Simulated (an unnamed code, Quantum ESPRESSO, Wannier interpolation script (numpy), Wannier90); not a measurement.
# Berry curvature and Hall response of FeB, part 2 of 4

Wanted: a Wannier model of FeB with spin–orbit coupling, checked against the run, and its Hall response.

Quantum ESPRESSO and Wannier90; PBE, plane waves, spinors with spin–orbit coupling; Wannier interpolation.

So far. Step 2 (The state with spin–orbit coupling): The run ends ferromagnetic, in the typed pattern.

### 7. Check of the interpolation

Level of this step: PBE plane-wave DFT on spinors with spin-orbit coupling, PseudoDojo norm-conserving fully relativistic potentials; Wannier interpolation (Wannier90).

Before any sum the model is held against the path.

The input, w.win:

```
(the same file with)
geninterp = true
```

The run is started by

```sh
$ OMP_NUM_THREADS=1 postw90.x w > geninterp.out
```

The log of the run:

```text
[excerpt: banners, tables of k-points and intermediate centres left out]
                                    SYSTEM
                                    ------
                              Lattice Vectors (Ang)
                    a_1     1.452451  -3.791895   0.000000
                    a_2     1.452451   3.791895   0.000000
                    a_3     0.000000   0.000000   2.920771
                   Unit Cell Volume:      32.17254  (Ang^3)
                        Reciprocal-Space Vectors (Ang^-1)
                    b_1     2.162959  -0.828502   0.000000
                    b_2     2.162959   0.828502  -0.000000
                    b_3    -0.000000   0.000000   2.151208
 *----------------------------------------------------------------------------*
 |   Site       Fractional Coordinate          Cartesian Coordinate (Ang)     |
 +----------------------------------------------------------------------------+
 | fe   1   0.85423   0.14577   0.75000   |    1.45245  -2.68641   2.19058    |
 | fe   2   0.14577   0.85423   0.25000   |    1.45245   2.68641   0.73019    |
 | b    1   0.56661   0.43339   0.75000   |    1.45245  -0.50515   2.19058    |
 | b    2   0.43339   0.56661   0.25000   |    1.45245   0.50515   0.73019    |
 *----------------------------------------------------------------------------*
 *-------------------------------- POSTW90 -----------------------------------*
 |  Number of Wannier Functions               :                52             |
 |  Number of electrons per state             :                 1             |
 |  Scissor shift applied to conduction bands :             0.000             |
 |  Number of valence bands                   :       not defined             |
 |  Fermi energy (eV)                         :             0.000             |
[... cut ...]
 *----------------------------------------------------------------------------*
 *------------------------Generic Band Interpolation--------------------------*
 |  Compute Properties at given k-points      :                 T             |
 |  Calculate band gradients                  :                 F             |
 |  Write data into a single file             :                 T             |
 *----------------------------------------------------------------------------*
 *---------------------------------- K-MESH ----------------------------------*
 +----------------------------------------------------------------------------+
 |                    Distance to Nearest-Neighbour Shells                    |
 |                    ------------------------------------                    |
 |          Shell             Distance (Ang^-1)          Multiplicity         |
 |          -----             -----------------          ------------         |
 +----------------------------------------------------------------------------+
 | The b-vectors are chosen automatically                                     |
 | The following shells are used:                       1,  2,  3             |
 +----------------------------------------------------------------------------+
 |                        Shell   # Nearest-Neighbours                        |
 |                        -----   --------------------                        |
 |                          1               2                                 |
 |                          2               2                                 |
 |                          3               4                                 |
 +----------------------------------------------------------------------------+
 | Completeness relation is fully satisfied [Eq. (B1), PRB 56, 12847 (1997)]  |
 +----------------------------------------------------------------------------+
 |                  b_k Vectors (Ang^-1) and Weights (Ang^2)                  |
 |                  ----------------------------------------                  |
 |            No.         b_k(x)      b_k(y)      b_k(z)        w_b           |
 |            ---        --------------------------------     --------        |
 +----------------------------------------------------------------------------+
 |                           b_k Directions (Ang^-1)                          |
 |                           -----------------------                          |
 |            No.           x           y           z                         |
 |            ---        --------------------------------                     |
 +----------------------------------------------------------------------------+
 Reading restart information from file w.chk :
 written on   at 20:46:58 ... done
 *---------------------------------------------------------------------------*
 |                      Generic Band Interpolation routines                  |
 *---------------------------------------------------------------------------*
 |                                All done.                                  |
 *---------------------------------------------------------------------------*
 *===========================================================================*
 *===========================================================================*
 All done: postw90 exiting
```

Wannier model against the run's bands. Electronic bands along the path, in eV, zero at the Fermi level; # counts the bands kept:

```
  point    #16    #17    #18    #19    #20   #21   #22   #23
      Γ  -1.12  -1.11  -0.77  -0.56  -0.17  0.48  0.77  2.06
halfway  -0.95  -0.75  -0.54   0.03   0.12  0.17  1.47  1.77
      Y  -1.08  -0.45   0.17   0.27   0.30  0.35  0.77  0.98
halfway  -1.13  -0.71  -0.55  -0.29   0.33  0.47  0.58  1.26
     C0  -1.44  -1.15  -0.94  -0.59   0.66  0.70  0.88  2.15
halfway  -1.44  -1.30  -0.43  -0.39   0.55  0.72  0.92  2.06
     Σ0  -1.44  -1.15  -0.94  -0.59   0.66  0.70  0.88  2.15
halfway  -1.32  -0.89  -0.21  -0.05   0.44  1.03  1.56  1.57
      Γ  -1.12  -1.11  -0.77  -0.56  -0.17  0.48  0.77  2.06
halfway  -1.38  -0.52  -0.17  -0.02   0.11  0.51  1.28  1.81
      Z  -1.19   0.31   0.31   0.53   0.53  0.82  0.82  1.94
```

The same for DFT:

```csv
point,#16,#17,#18,#19,#20,#21,#22,#23
Γ,-1.12,-1.11,-0.77,-0.56,-0.17,0.48,0.77,2.06
Y,-1.08,-0.45,0.18,0.26,0.28,0.33,0.73,0.98
C0,-1.45,-1.15,-0.94,-0.60,0.66,0.70,0.87,2.15
Σ0,-1.45,-1.15,-0.94,-0.60,0.66,0.70,0.87,2.15
Γ,-1.12,-1.11,-0.77,-0.56,-0.17,0.48,0.77,2.06
Z,-1.20,0.31,0.31,0.53,0.53,0.82,0.82,2.00
```

Read from the output:

* miss along the path near the Fermi energy, r.m.s.: 0.0079 eV
* miss along the path near the Fermi energy, largest: 0.0634 eV

### 8. Hall conductivity by postw90

postw90 sums the same curvature point by point at zero temperature, here on a coarse mesh as a check of size and sign.

The input, w.win:

```
(the same file with)
berry = true
berry_task = ahc
berry_kmesh = 12 12 11
berry_curv_adpt_kmesh = 3
berry_curv_adpt_kmesh_thresh = 200
fermi_energy_min = 17.4560
fermi_energy_max = 19.4560
fermi_energy_step = 0.1
```

The run is started by

```sh
$ OMP_NUM_THREADS=1 mpirun -n 4 postw90.x w > ahc.out
```

The log of the run:

```text
[excerpt: banners, tables of k-points and intermediate centres left out]
                                    SYSTEM
                                    ------
                              Lattice Vectors (Ang)
                    a_1     1.452451  -3.791895   0.000000
                    a_2     1.452451   3.791895   0.000000
                    a_3     0.000000   0.000000   2.920771
                   Unit Cell Volume:      32.17254  (Ang^3)
                        Reciprocal-Space Vectors (Ang^-1)
                    b_1     2.162959  -0.828502   0.000000
                    b_2     2.162959   0.828502  -0.000000
                    b_3    -0.000000   0.000000   2.151208
 *----------------------------------------------------------------------------*
 |   Site       Fractional Coordinate          Cartesian Coordinate (Ang)     |
 +----------------------------------------------------------------------------+
 | fe   1   0.85423   0.14577   0.75000   |    1.45245  -2.68641   2.19058    |
 | fe   2   0.14577   0.85423   0.25000   |    1.45245   2.68641   0.73019    |
 | b    1   0.56661   0.43339   0.75000   |    1.45245  -0.50515   2.19058    |
 | b    2   0.43339   0.56661   0.25000   |    1.45245   0.50515   0.73019    |
 *----------------------------------------------------------------------------*
 *-------------------------------- POSTW90 -----------------------------------*
 |  Number of Wannier Functions               :                52             |
 |  Number of electrons per state             :                 1             |
 |  Scissor shift applied to conduction bands :             0.000             |
 |  Number of valence bands                   :       not defined             |
 |  Fermi energy     :      21 steps from   17.456 to   19.456 eV             |
[... cut ...]
 ==========    -0.0000     0.3478  -185.6385
 Fermi energy (ev):   18.4560
  Points triggering refinement:    0( 0.00%)
 AHC (S/cm)       x          y          z
 ==========     0.0000     0.1687  -479.4476
 Fermi energy (ev):   18.5560
  Points triggering refinement:    0( 0.00%)
 AHC (S/cm)       x          y          z
 ==========    -0.0000     1.3314  -398.4401
 Fermi energy (ev):   18.6560
  Points triggering refinement:    0( 0.00%)
 AHC (S/cm)       x          y          z
 ==========    -0.0000     0.4516  -310.1308
 Fermi energy (ev):   18.7560
  Points triggering refinement:    5( 0.32%)
 AHC (S/cm)       x          y          z
 ==========     0.0000     1.0657  -400.2919
 Fermi energy (ev):   18.8560
  Points triggering refinement:    0( 0.00%)
 AHC (S/cm)       x          y          z
 ==========     0.0000     0.5551  -112.3442
 Fermi energy (ev):   18.9560
  Points triggering refinement:    0( 0.00%)
 AHC (S/cm)       x          y          z
 ==========    -0.0000     2.7335   -70.7307
 Fermi energy (ev):   19.0560
  Points triggering refinement:    4( 0.25%)
 AHC (S/cm)       x          y          z
 ==========    -0.0000     1.4947  -173.7809
 Fermi energy (ev):   19.1560
  Points triggering refinement:    0( 0.00%)
 AHC (S/cm)       x          y          z
 ==========    -0.0000     0.4147  -146.9943
 Fermi energy (ev):   19.2560
  Points triggering refinement:    0( 0.00%)
 AHC (S/cm)       x          y          z
 ==========     0.0000    -0.8346  -363.6803
 Fermi energy (ev):   19.3560
  Points triggering refinement:    4( 0.25%)
 AHC (S/cm)       x          y          z
 ==========    -0.0000     2.9302   -98.3880
 Fermi energy (ev):   19.4560
  Points triggering refinement:    0( 0.00%)
 AHC (S/cm)       x          y          z
 ==========    -0.0000     0.7553  -212.6597
 *===========================================================================*
 *===========================================================================*
 All done: postw90 exiting
```

T = 0 K, mesh [12, 12, 11]. Anomalous Hall conductivity, xy against shift of the Fermi energy, zero at the Fermi energy typed for the model:

```
shift of the Fermi energy (eV)  anomalous Hall conductivity, xy (S/cm)
                        -1.000                                    -533
                        -0.900                                    -342
                        -0.800                                    -305
                        -0.700                                    -646
                        -0.600                                    -504
                        -0.500                                    -500
                        -0.400                                    -165
                        -0.300                                   -96.9
                        -0.200                                     266
                        -0.100                                    -186
                         0.000                                    -479
                         0.100                                    -398
                         0.200                                    -310
                         0.300                                    -400
                         0.400                                    -112
                         0.500                                   -70.7
                         0.600                                    -174
                         0.700                                    -147
                         0.800                                    -364
                         0.900                                   -98.4
                         1.000                                    -213
```

The scan is centred on the Fermi energy typed for the model. At zero temperature and on this coarse mesh it is a rough check: at zero shift it gives (0, 0, -479) S/cm, and the dense sum at 300 K, made further on, gives (0, 0, -325) at a Fermi energy moved by +16 meV.

(Part 2 of 4 ends here.)

[Logs and program files are shortened in this print: banners, set-up blocks, solver, clock and traceback lines can be left out without a mark of their own.]

[Logs are printed without paths, hosts, clocks, repeated set-up lines and the standing remarks that a program may print on its own settings, such as how far it seeks lower states.]

[Hosts, paths, dates, database ids (printed as entryN), source tags and the programs' standing remarks are cut or masked in the printed files.]

[Where a cell is said to come from a database of computed structures, the database is the Materials Project.]

[Lattice constants of own cells that a recipe calls measured were typed without a cited source.]

[This study's Quantum ESPRESSO runs used version 7.5.]
